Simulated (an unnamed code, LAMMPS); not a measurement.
# Static equation of state of glassy CaAl2SiO6 (110 atoms)

Density of this cell: 2.81 g/cm³. The cell holds 110 atoms: 22 Al, 11 Ca, 66 O and 11 Si. Cell: a = 11.010 Å, b = 11.304 Å, c = 11.398 Å, α = 89.7°, β = 89.5°, γ = 88.9°. The starting structure: 110 atoms (22 Al, 11 Ca, 66 O, 11 Si) placed at random at 2.9 g/cm³, melted at 4500 K for 20 ps at fixed volume with the Morse and Coulomb pair potential with partial charges (Pedone, Malavasi, Menziani, Cormack and Segre, J. Phys. Chem. B 110, 11780 (2006)). Quenched from 4500 K to 300 K at 10 K/ps and fixed volume, held 20 ps at zero pressure.

Calculated with the unnamed code: Kohn-Sham DFT, PBE, PAW (set soft_2), plane waves; cutoff 420 eV, Γ point, fermi-dirac smearing of 0.05 eV. Cell and atoms were relaxed first, to V0 = 12.892 Å³ an atom at a residual P0 = 0.011 GPa. The cell was then scaled evenly, and the atoms were relaxed at each volume.

| volume (Å³/atom) | pressure (GPa) |
| --- | --- |
| 11.603 | ? |
| 12.119 | 4.947 |
| 12.506 | 2.334 |
| 13.279 | -1.700 |
| 13.666 | -3.539 |

Task: Fit the third-order Birch–Murnaghan equation to the rows given and extrapolate to the withheld row.

Worked fit:

Take the Eulerian strain f = ½[(V0/V)^(2/3) − 1] and the normalised pressure F = (P − P0) / [3f(1 + 2f)^(5/2)]. The third-order Birch–Murnaghan equation is then the line F = B0 + (3/2)B0(B′ − 4) f, so u = f and v = F.

```
      u = f  v = F (GPa)
  0.0210563      70.4879
  0.0102566      71.7579
-0.00975637      61.4107
 -0.0190506      68.4425
```

With n = 4: mean u = 6.2650e-4, mean v = 68.0247, Σ(u − ū)² = 0.0010051, Σ(u − ū)(v − v̄) = 0.14672. Slope b = 0.14672 / 0.0010051 = 145.98; intercept a = v̄ − b ū = 67.933.

So B0 = a = 67.9 GPa and B′ = 4 + 2b/(3a) = 5.43. At the withheld volume f = 0.03638, F = a + b f = 73.24 GPa, and P = P0 + 3f(1 + 2f)^(5/2) F.

Prediction at 11.603: 9.540 GPa. The run gave 7.514 GPa, so the fit is high by 2.0 GPa (27 % of the value).

The series isn't one smooth equation of state: even a line fitted to all rows, the withheld one included, misses F by up to 10.7 %, the count of bonds changes along the series and an atom moves over 0.5 Å in some relaxation. B0 and B′ are then only the numbers of this fit, not moduli of the material. Among the rows given, the largest miss of the fit is at 13.666, by 0.17 GPa (1.5 % of the range of the table).

Limits: Static cells at zero temperature; the cell shape is held. The program notes that the SCF threshold of these relaxations is loose for the stress. The quench rate of 10 K/ps is many orders above laboratory rates, so the cell is likely richer in defects and strain than a real sample. The network of bonds at the start is that of the classical potential that made the cell, and needn't be the one that DFT or experiment would give. Only the Γ point is sampled, in a cell whose shortest periodic width is 11 Å.

Wall times in the study that this comes from, which may hold more runs than are used here (unnamed code, PBE, CaAl2SiO6, 110 atoms, k-mesh 1×1×1, cutoff 420 eV), all on 4 threads of Intel Xeon Platinum 8375C at 2.90GHz (Ice Lake), shared host:

| run | runs | wall time |
| --- | --- | --- |
| SCF and DOS | 1 | 25 s |
| relaxation of atoms | 5 | 2.4 to 6.4 min each |

[Logs are printed without paths, hosts, clocks, repeated set-up lines and the standing remarks that a program may print on its own settings, such as how far it seeks lower states.]

[Hosts, paths, dates, database ids (printed as entryN), source tags and the programs' standing remarks are cut or masked in the printed files.]
